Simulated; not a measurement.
# Phonons of Ag3SI (Pm-3m) against volume

Does Ag3SI (Pm-3m) expand much on heating, by its phonons?

Method: DFT PBEsol, scalar-relativistic, plane waves, PAW; PAW set soft_1.

Most raw output is cut from this account.

## 1. Starting point

It takes space group Pm-3m (No. 221, cubic). The conventional cell has a = 4.869 Å, b = 4.869 Å, c = 4.869 Å, α = 90.00°, β = 90.00°, γ = 90.00°. Ag has 2 S at 2.43 Å and 4 I at 3.44 Å and 8 Ag at 3.44 Å nearest. Nearest to S lie 6 Ag at 2.43 Å. Nearest to I lie 12 Ag at 3.44 Å. Farther neighbours and most contacts between anions are not listed.

## 2. Phonons on a q mesh

The cell comes from relaxations at this level that are not shown. Stability and thermal properties need the whole zone. Linear response on a 2×2×2 q mesh gives force constants as far as a supercell of that size would, and the tensors from the zone-centre run are typed in so that the long-range dipole term is interpolated apart.

File input.yaml:

```yaml
crystal:
  lattice:
    - [4.8693896485, 0.0, 0.0]
    - [0.0, 4.8693896485, 0.0]
    - [0.0, 0.0, 4.8693896485]
  atoms:
    - { symbol: Ag, position: [0.5, 0.5, 0.0] }
    - { symbol: Ag, position: [0.0, 0.5, 0.5] }
    - { symbol: Ag, position: [0.5, 0.0, 0.5] }
    - { symbol: S, position: [0.5, 0.5, 0.5] }
    - { symbol: I, position: [0.0, 0.0, 0.0] }
kpoints:
  mp_grid: { grid: [8, 8, 8] }
hamiltonian:
  xc: pbesol
  pseudopotentials: { kind: paw, paw: { folder: soft_1 }, xc_functional: pbe }
scf:
  occupations: { method: fixed }
output:
  eigenvalues: true
phonons:
  method: dfpt
  qmesh: [2, 2, 2]
  temperatures: { t_max: 1000, t_step: 50 }
  qpath:
    path:
      - [[0.0, 0.0, 0.0], [0.0, 0.5, 0.0], [0.5, 0.5, 0.0], [0.0, 0.0, 0.0], [0.5, 0.5, 0.5], [0.0, 0.5, 0.0]]
      - [[0.5, 0.5, 0.5], [0.5, 0.5, 0.0]]
    npoints: 10
  non_analytic_term:
    high_frequency_dielectric_tensor: [[8.9292, 0.0, 0.0], [0.0, 8.9292, 0.0], [0.0, 0.0, 8.9292]]
    born_effective_charges:
      - { species: Ag, tensor: [[1.3068, 0.0, 0.0], [0.0, 1.3068, 0.0], [0.0, 0.0, 1.2488]] }
      - { species: Ag, tensor: [[1.2488, 0.0, 0.0], [0.0, 1.3068, 0.0], [0.0, 0.0, 1.3068]] }
      - { species: Ag, tensor: [[1.3068, 0.0, 0.0], [0.0, 1.2488, 0.0], [0.0, 0.0, 1.3068]] }
      - { species: S, tensor: [[-1.521, 0.0, 0.0], [0.0, -1.521, 0.0], [0.0, 0.0, -1.521]] }
      - { species: I, tensor: [[-2.3413, 0.0, 0.0], [0.0, -2.3413, 0.0], [0.0, 0.0, -2.3413]] }
    source: "zone-centre run at this cell"
```

On the command line:

```bash
dft run input.yaml --threads 4 --pin off --max-ram 10240MiB --backend cpu --events-out ev --progress --plain --runs-dir out
```

Wall time 6.4 min (4 threads of Arm Neoverse V2, shared host); peak memory 1.8 GiB; 25 min of CPU time.

Numbers from this step:

```yaml
gap_on_the_k_mesh: 0.7124 eV
volume_per_atom: 23.09 Å³
sum_rule_residual_before_enforcement: 5.13e-5 eV/Å²
lowest_frequency_on_the_path: -73.09 cm⁻¹
point_group: m-3m
highest_frequency_on_the_path_or_at_a_solved_wavevector: 312.4 cm⁻¹
highest_optical_mode_at_the_zone_centre_no_lo_to_term: 306.5 cm⁻¹
lowest_optical_zone_centre_mode: -73.09 cm⁻¹
lowest_mode_on_the_q_mesh_acoustic_modes_at_gamma_apart: -73.09 cm⁻¹
```

Frequencies (cm⁻¹) solved at each irreducible wavevector; negative means imaginary. Frequencies by wavevector, by row:

| q in reciprocal lattice units | star | mode 1 | mode 2 | mode 3 | mode 4 | mode 13 | mode 14 | mode 15 |
| --- | --- | --- | --- | --- | --- | --- | --- | --- |
| 0 0 0 | 1 | -73.1 | -73.1 | -73.1 | -50.7 | 306.5 | 306.5 | 306.5 |
| 0 0 -0.5 | 3 | -63.6 | -63.6 | -48.3 | -40.7 | 267.9 | 308.4 | 308.4 |
| 0 -0.5 -0.5 | 3 | -51.4 | -48.2 | -48.2 | -39.7 | 252.7 | 252.7 | 305.6 |
| -0.5 -0.5 -0.5 | 1 | -38.5 | -38.5 | -38.5 | -36.9 | 258.9 | 258.9 | 258.9 |

Symmetry leaves 4 wavevectors to solve. The lowest mode among them, the acoustic zeros apart, lies at Γ and is imaginary, 73.1i cm⁻¹, so the energy falls along it.

## 3. Relaxing at another volume, volume ratio 0.97

The volume is scaled by 0.97 and held; symmetry leaves nothing to relax, so this is a single point. The modes can then be followed against volume.

input.yaml, the sections that differ from step 2:

```yaml
crystal:
  lattice:
    - [4.8202005314, 0.0, 0.0]
    - [0.0, 4.8202005314, 0.0]
    - [0.0, 0.0, 4.8202005314]
  atoms:
    - { symbol: Ag, position: [0.5, 0.5, 0.0] }
    - { symbol: Ag, position: [0.0, 0.5, 0.5] }
    - { symbol: Ag, position: [0.5, 0.0, 0.5] }
    - { symbol: S, position: [0.5, 0.5, 0.5] }
    - { symbol: I, position: [0.0, 0.0, 0.0] }
output:
  forces: true
  stress: true
  eigenvalues: true
  write_density: true
  write_potential: true
  elf: true
  volumetric_format: npy
# kpoints, hamiltonian, scf: as in step 2
# phonons: removed
```

The job ended after 3.6 s (4 threads; peak memory 0.51 GiB).

Numbers from this step:

- pressure: 1.945 GPa
- gap on the k-mesh: 0.7980 eV
- volume per atom: 22.40 Å³
- direct gap on mesh: 0.8323 eV

ELF in the ac plane at fractional y = 0.500, with atoms of Ag and S within 0.2 Å of it. It is the smooth field of the valence electrons, not physical close to the nuclei.

Values, 14 rows by 14 columns, each cell a mean:
```
0.04 0.05 0.08 0.15 0.30 0.46 0.61 0.68 0.54 0.39 0.22 0.12 0.06 0.04
0.06 0.06 0.07 0.12 0.20 0.34 0.43 0.45 0.40 0.27 0.16 0.09 0.06 0.06
0.12 0.11 0.08 0.10 0.14 0.19 0.23 0.25 0.22 0.17 0.12 0.09 0.09 0.12
0.24 0.20 0.13 0.14 0.25 0.38 0.44 0.46 0.42 0.33 0.19 0.12 0.16 0.22
0.42 0.35 0.21 0.19 0.49 0.74 0.81 0.81 0.79 0.66 0.33 0.17 0.27 0.39
0.57 0.49 0.31 0.23 0.64 0.79 0.53 0.41 0.67 0.79 0.42 0.22 0.40 0.54
0.78 0.58 0.35 0.25 0.69 0.72 0.17 0.04 0.41 0.81 0.46 0.25 0.45 0.68
0.67 0.53 0.33 0.24 0.67 0.75 0.32 0.17 0.53 0.81 0.44 0.23 0.43 0.61
0.48 0.42 0.26 0.21 0.57 0.79 0.75 0.72 0.79 0.74 0.38 0.19 0.34 0.46
0.32 0.26 0.16 0.16 0.36 0.57 0.67 0.69 0.64 0.49 0.25 0.14 0.20 0.30
0.16 0.14 0.10 0.11 0.16 0.21 0.24 0.25 0.23 0.19 0.14 0.10 0.12 0.15
0.08 0.07 0.07 0.10 0.16 0.26 0.33 0.35 0.31 0.21 0.13 0.08 0.07 0.08
0.05 0.05 0.07 0.14 0.26 0.42 0.53 0.58 0.49 0.35 0.20 0.11 0.06 0.05
0.04 0.05 0.08 0.16 0.32 0.48 0.67 0.78 0.57 0.42 0.24 0.12 0.06 0.04
```
Columns run along a (4.8 Å), rows up along c (4.8 Å). Atoms in or near the plane, at fractional coordinates: Ag at (0.50, 0.00), Ag at (0.00, 0.50), S at (0.50, 0.50).

Valence density in the ac plane at fractional y = 0.500, with atoms of Ag and S within 0.2 Å of it. It is the smooth field of the valence electrons, not physical close to the nuclei.

Ten steps, logarithmic in the rise over the least value, from '_' (0 e/Å³) to '@' (19 e/Å³), each cell a mean:
```
______..--**%%@@%%++::______
________::==**##++--..______
________..::------..________
::....__..::::::::....__..::
++==::....::------::....--++
%%##==::::----------::--++%%
@@%%++::--==--::----::--##@@
@@%%++::::----------::--**%%
##**--..::----==--::::::==**
--::......::::--::......::--
..______....::::::..______..
________..--++++==::..______
________::**%%%%##==..______
______..--##@@@@%%++::______
```
Columns run along a (4.8 Å), rows up along c (4.8 Å). Atoms in or near the plane, at fractional coordinates: Ag at (0.50, 0.00), Ag at (0.00, 0.50), S at (0.50, 0.50).

Electrostatic potential energy in the ac plane at fractional y = 0.500, with atoms of Ag and S within 0.2 Å of it. With pseudopotentials it is smooth inside the atoms' cores, unlike the true potential.

Ten even steps from '_' (-30 eV) to '@' (15 eV), each cell a mean:
```
@@@@@@@@**--==++--==%%@@@@@@
@@@@@@@@%%==------**@@@@@@@@
@@@@@@@@@@%%**++##%%@@@@@@@@
%%%%@@@@@@%%%%##%%@@@@@@@@%%
--++##@@@@##++==**%%@@%%**==
==--==%%%%--______**%%##----
##----####..__..__==##++--++
++--==####::______++%%**--==
----**%%%%++::..--##%%%%==--
**##%%@@@@%%####%%@@@@@@%%**
@@@@@@@@@@%%####%%@@@@@@@@@@
@@@@@@@@%%**==--==##@@@@@@@@
@@@@@@@@##--------++%%@@@@@@
@@@@@@@@**--++##==--%%@@@@@@
```
Columns run along a (4.8 Å; values clipped at the 3rd and 97th percentile), rows up along c (4.8 Å). Atoms in or near the plane, at fractional coordinates: Ag at (0.50, 0.00), Ag at (0.00, 0.50), S at (0.50, 0.50).

## 4. Phonons at the other volume, volume ratio 0.97

The phonons are repeated at this volume on the same k and q meshes.

input.yaml, the sections that differ from step 3:

```yaml
output:
  eigenvalues: true
phonons:
  method: dfpt
  dielectric: true
  rigid_motions: translations
  qmesh: [2, 2, 2]
  temperatures: { t_max: 1000, t_step: 50 }
  qpath:
    path:
      - [[0.0, 0.0, 0.0], [0.0, 0.5, 0.0], [0.5, 0.5, 0.0], [0.0, 0.0, 0.0], [0.5, 0.5, 0.5], [0.0, 0.5, 0.0]]
      - [[0.5, 0.5, 0.5], [0.5, 0.5, 0.0]]
    npoints: 10
# crystal, kpoints, hamiltonian, scf: as in step 3
```

Wall time 8.1 min (4 threads); peak memory 3.2 GiB; 32 min of CPU time.

Numbers from this step:

- sum-rule residual before enforcement: 1.13e-4 eV/Å²
- miss of the charge sum rule: 0.004792 e
- estimated error of the dielectric tensor: 0.03020
- estimated error of the Born charges: 0.02251 e
- lowest frequency on the path: -79.86 cm⁻¹
- highest frequency on the path or at a solved wavevector: 331.3 cm⁻¹
- highest optical mode at the zone centre (no LO-TO term): 326.2 cm⁻¹
- lowest optical zone-centre mode: -79.86 cm⁻¹
- mean high-frequency dielectric constant: 9.223
- largest Born charge (third of the trace): -2.369 e
- top of the zone-centre spectrum with the field: 331.3 cm⁻¹
- lowest mode on the q mesh (acoustic modes at Γ apart): -79.86 cm⁻¹

Frequencies (cm⁻¹) solved at each irreducible wavevector; negative means imaginary. Frequencies by wavevector, by row:

| q in reciprocal lattice units | star | mode 1 | mode 2 | mode 3 | mode 4 | mode 13 | mode 14 | mode 15 |
| --- | --- | --- | --- | --- | --- | --- | --- | --- |
| 0 0 0 | 1 | -79.9 | -79.9 | -79.9 | -52.7 | 326.2 | 326.2 | 326.2 |
| 0 0 -0.5 | 3 | -69.7 | -69.7 | -50.1 | -42.1 | 284.5 | 328.4 | 328.4 |
| 0 -0.5 -0.5 | 3 | -57.5 | -49.8 | -49.8 | -42.6 | 269.6 | 269.6 | 325.4 |
| -0.5 -0.5 -0.5 | 1 | -41.2 | -41.2 | -41.2 | -36.3 | 275.9 | 275.9 | 275.9 |

The highest optical mode at the zone centre (no LO-TO term) is 326.2 cm⁻¹, +19.7 cm⁻¹ against the base run.

The log warns of the k mesh: “the force constants stand on the 8×8×8 k-mesh, whose period is 13.66 times the interband length at k = (0.0000, -0.5000, -0.5000), direct gap 0.832 eV, under 14: take them and everything formed from them as unconverged”.

## 5. Relaxing at another volume, volume ratio 1.03

The volume is scaled by 1.03 and held; symmetry leaves nothing to relax, so this is a single point. The modes can then be followed against volume.

input.yaml, the sections that differ from step 4:

```yaml
crystal:
  lattice:
    - [4.9176045628, 0.0, 0.0]
    - [0.0, 4.9176045628, 0.0]
    - [0.0, 0.0, 4.9176045628]
  atoms:
    - { symbol: Ag, position: [0.5, 0.5, 0.0] }
    - { symbol: Ag, position: [0.0, 0.5, 0.5] }
    - { symbol: Ag, position: [0.5, 0.0, 0.5] }
    - { symbol: S, position: [0.5, 0.5, 0.5] }
    - { symbol: I, position: [0.0, 0.0, 0.0] }
output:
  forces: true
  stress: true
  eigenvalues: true
# kpoints, hamiltonian, scf: as in step 4
# phonons: removed
```

Run time: 2.9 s. Hardware: 4 threads; peak memory 0.51 GiB; 11 s of CPU time.

This step gave:

| Item | Value |
| --- | --- |
| pressure | -1.602 GPa |
| gap on the k-mesh | 0.6369 eV |
| volume per atom | 23.78 Å³ |
| direct gap on mesh | 0.9328 eV |

At this level the gap is 0.64 eV on the k-mesh of the self-consistent run, which can miss the band edges.

## 6. Phonons at the other volume, volume ratio 1.03

Changes to input.yaml since step 5:

```diff
@@ -19,4 +19,13 @@
 output:
-  forces: true
-  stress: true
   eigenvalues: true
+phonons:
+  method: dfpt
+  dielectric: true
+  rigid_motions: translations
+  qmesh: [2, 2, 2]
+  temperatures: { t_max: 1000, t_step: 50 }
+  qpath:
+    path:
+      - [[0.0, 0.0, 0.0], [0.0, 0.5, 0.0], [0.5, 0.5, 0.0], [0.0, 0.0, 0.0], [0.5, 0.5, 0.5], [0.0, 0.5, 0.0]]
+      - [[0.5, 0.5, 0.5], [0.5, 0.5, 0.0]]
+    npoints: 10
```

It took 8.6 min on 4 threads; peak memory 3.3 GiB; 33 min of CPU time.

This step gave:

- sum-rule residual before enforcement: 4.36e-5 eV/Å²
- miss of the charge sum rule: 0.003886 e
- estimated error of the dielectric tensor: 0.02888
- estimated error of the Born charges: 0.02177 e
- lowest frequency on the path: -67.07 cm⁻¹
- highest frequency on the path or at a solved wavevector: 294.5 cm⁻¹
- highest optical mode at the zone centre (no LO-TO term): 287.8 cm⁻¹
- lowest optical zone-centre mode: -67.07 cm⁻¹
- mean high-frequency dielectric constant: 8.684
- largest Born charge (third of the trace): -2.314 e
- top of the zone-centre spectrum with the field: 294.5 cm⁻¹
- lowest mode on the q mesh (acoustic modes at Γ apart): -67.07 cm⁻¹

Frequencies (cm⁻¹) solved at each irreducible wavevector; negative means imaginary. Frequencies by wavevector, by row:

| q in reciprocal lattice units | star | mode 1 | mode 2 | mode 3 | mode 4 | mode 13 | mode 14 | mode 15 |
| --- | --- | --- | --- | --- | --- | --- | --- | --- |
| 0 0 0 | 1 | -67.1 | -67.1 | -67.1 | -48.9 | 287.8 | 287.8 | 287.8 |
| 0 0 -0.5 | 3 | -58 | -58 | -46.5 | -40 | 252.4 | 289.5 | 289.5 |
| 0 -0.5 -0.5 | 3 | -47.5 | -47.5 | -45.5 | -37.9 | 236.8 | 236.8 | 286.7 |
| -0.5 -0.5 -0.5 | 1 | -38.7 | -38.7 | -38.7 | -36 | 242.8 | 242.8 | 242.8 |

The highest optical mode at the zone centre (no LO-TO term) is 287.8 cm⁻¹, -18.7 cm⁻¹ against the base run.

## 7. Grüneisen parameters

The Grüneisen parameter of a mode is minus the logarithmic change of its frequency with volume, −d ln ω / d ln V; weighted by heat capacity it gives the expansion.

Numbers from this step:

```
bulk modulus : 59.1 GPa
```

The phonon branches at the labelled points (cm⁻¹):

| point | branch 1 | branch 2 | branch 3 | branch 4 | branch 12 | branch 13 | branch 14 | branch 15 |
| --- | --- | --- | --- | --- | --- | --- | --- | --- |
| Γ | -73 | -73 | -66 | -51 | 63 | 306 | 306 | 312 |
| halfway | -68 | -68 | -50 | -48 | 93 | 295 | 308 | 308 |
| X | -64 | -64 | -48 | -41 | 153 | 268 | 308 | 308 |
| halfway | -59 | -51 | -47 | -41 | 152 | 260 | 287 | 307 |
| M | -51 | -48 | -48 | -40 | 156 | 253 | 253 | 306 |
| halfway | -64 | -50 | -48 | -48 | 94 | 288 | 292 | 307 |
| Γ | -73 | -73 | -66 | -51 | 63 | 306 | 306 | 312 |
| halfway | -47 | -47 | -46 | -42 | 98 | 287 | 287 | 291 |
| R | -38 | -38 | -38 | -37 | 159 | 259 | 259 | 259 |
| halfway | -46 | -45 | -44 | -42 | 152 | 258 | 286 | 288 |
| X | -64 | -64 | -48 | -41 | 153 | 268 | 308 | 308 |
| jump to R | -38 | -38 | -38 | -37 | 159 | 259 | 259 | 259 |
| halfway | -43 | -43 | -39 | -38 | 156 | 256 | 256 | 287 |
| M | -51 | -48 | -48 | -40 | 156 | 253 | 253 | 306 |

The same for volume x 0.97:

| point | branch 1 | branch 2 | branch 3 | branch 4 | branch 12 | branch 13 | branch 14 | branch 15 |
| --- | --- | --- | --- | --- | --- | --- | --- | --- |
| Γ | -80 | -80 | -74 | -53 | 68 | 326 | 326 | 331 |
| X | -70 | -70 | -50 | -42 | 163 | 284 | 328 | 328 |
| M | -58 | -50 | -50 | -43 | 166 | 270 | 270 | 325 |
| Γ | -80 | -80 | -74 | -53 | 68 | 326 | 326 | 331 |
| R | -41 | -41 | -41 | -36 | 169 | 276 | 276 | 276 |
| X | -70 | -70 | -50 | -42 | 163 | 284 | 328 | 328 |
| R | -41 | -41 | -41 | -36 | 169 | 276 | 276 | 276 |
| M | -58 | -50 | -50 | -43 | 166 | 270 | 270 | 325 |

The same for volume x 1.03:

| point | branch 1 | branch 2 | branch 3 | branch 4 | branch 12 | branch 13 | branch 14 | branch 15 |
| --- | --- | --- | --- | --- | --- | --- | --- | --- |
| Γ | -67 | -67 | -59 | -49 | 58 | 288 | 288 | 294 |
| X | -58 | -58 | -46 | -40 | 144 | 252 | 290 | 290 |
| M | -48 | -48 | -46 | -38 | 146 | 237 | 237 | 287 |
| Γ | -67 | -67 | -59 | -49 | 58 | 288 | 288 | 294 |
| R | -39 | -39 | -39 | -36 | 149 | 243 | 243 | 243 |
| X | -58 | -58 | -46 | -40 | 144 | 252 | 290 | 290 |
| R | -39 | -39 | -39 | -36 | 149 | 243 | 243 | 243 |
| M | -48 | -48 | -46 | -38 | 146 | 237 | 237 | 287 |

## 8. Outcome

```
bulk modulus              : 59.1 GPa
gap deformation potential : -2.68 eV
```

What this shows: No expansion is given, because modes are imaginary at one volume or more. Without the field, the highest optical mode at Γ goes from 326 to 288 cm⁻¹ as the cell grows, a Grüneisen parameter of 2.09. Branches are matched by rank, so values near crossings are rough. With the field response the log warns that the k mesh is coarse for the force constants too, so the frequencies may not be converged. Spin-orbit coupling is left out, which can matter for the heavy elements here. The PAW files were made for PBE and serve the other functionals too.

[Logs are printed without paths, hosts, clocks, repeated set-up lines and the standing remarks that a program may print on its own settings, such as how far it seeks lower states.]

[Hosts, paths, dates, database ids (printed as entryN), source tags and the programs' standing remarks are cut or masked in the printed files.]
